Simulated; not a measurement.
# Calculated records

**Magnetic state of La2AlCo2C from several starts**

It takes space group Immm (No. 71, orthorhombic). The conventional cell has a = 4.184 Å, b = 6.116 Å, c = 9.091 Å, α = 90.00°, β = 90.00°, γ = 90.00°. Nearest to La lie 2 C at 2.71 Å. Al has 4 Co at 2.44 Å nearest. Nearest to Co lie 1 C at 1.79 Å and 2 Al at 2.44 Å. C has 2 Co at 1.79 Å and 4 La at 2.71 Å nearest. Farther neighbours are not listed.

```xyz
6
Lattice="-2.0920 3.0581 4.5455 2.0920 -3.0581 4.5455 2.0920 3.0581 -4.5455" Properties=species:S:1:pos:R:3 pbc="T T T"
La    2.0920    0.0000    1.7203
La    0.0000    3.0581    2.8252
Al    0.0000    0.0000    4.5455
Co    0.0000    1.7940    0.0000
Co    0.0000    4.3221    0.0000
C     0.0000    0.0000    0.0000
```

* method: LDA; plane-wave spin-polarised DFT, collinear, default PAW files, self-consistent single point (and 1 further level or step)
* program: unnamed code
* settings of one run: cutoff 420 eV, 10×10×10 k-mesh, Fermi-Dirac occupations, smearing width 0.15 eV, search for lower states off, start orbitals atoms, PAW set soft 2
* cost: 2 runs, 2.9 min in all on 4 threads of Arm Neoverse V1, shared host (the runs of this entry)
* notes: The program’s warnings: seeded moment not kept. Functional: LDA. The cell is a database entry; whether it is the phase that this substance takes at low temperature was not checked, so the results belong to this structure alone. The program’s own search for lower states was off in the run that this rests on.
* lowest state found: non-magnetic
* starts that kept a moment: 0 of 2

None of the 2 starts keeps a moment, so these runs find no magnetism at this level; orders in larger cells may still exist. The runs' energies spread over under 0.001 meV an atom.

[Logs and program files are shortened in this print: banners, set-up blocks, solver, clock and traceback lines can be left out without a mark of their own.]

[Logs are printed without paths, hosts, clocks, repeated set-up lines and the standing remarks that a program may print on its own settings, such as how far it seeks lower states.]

[Hosts, paths, dates, database ids (printed as entryN), source tags and the programs' standing remarks are cut or masked in the printed files.]

[Where a cell is said to come from a database of computed structures, the database is the Materials Project.]
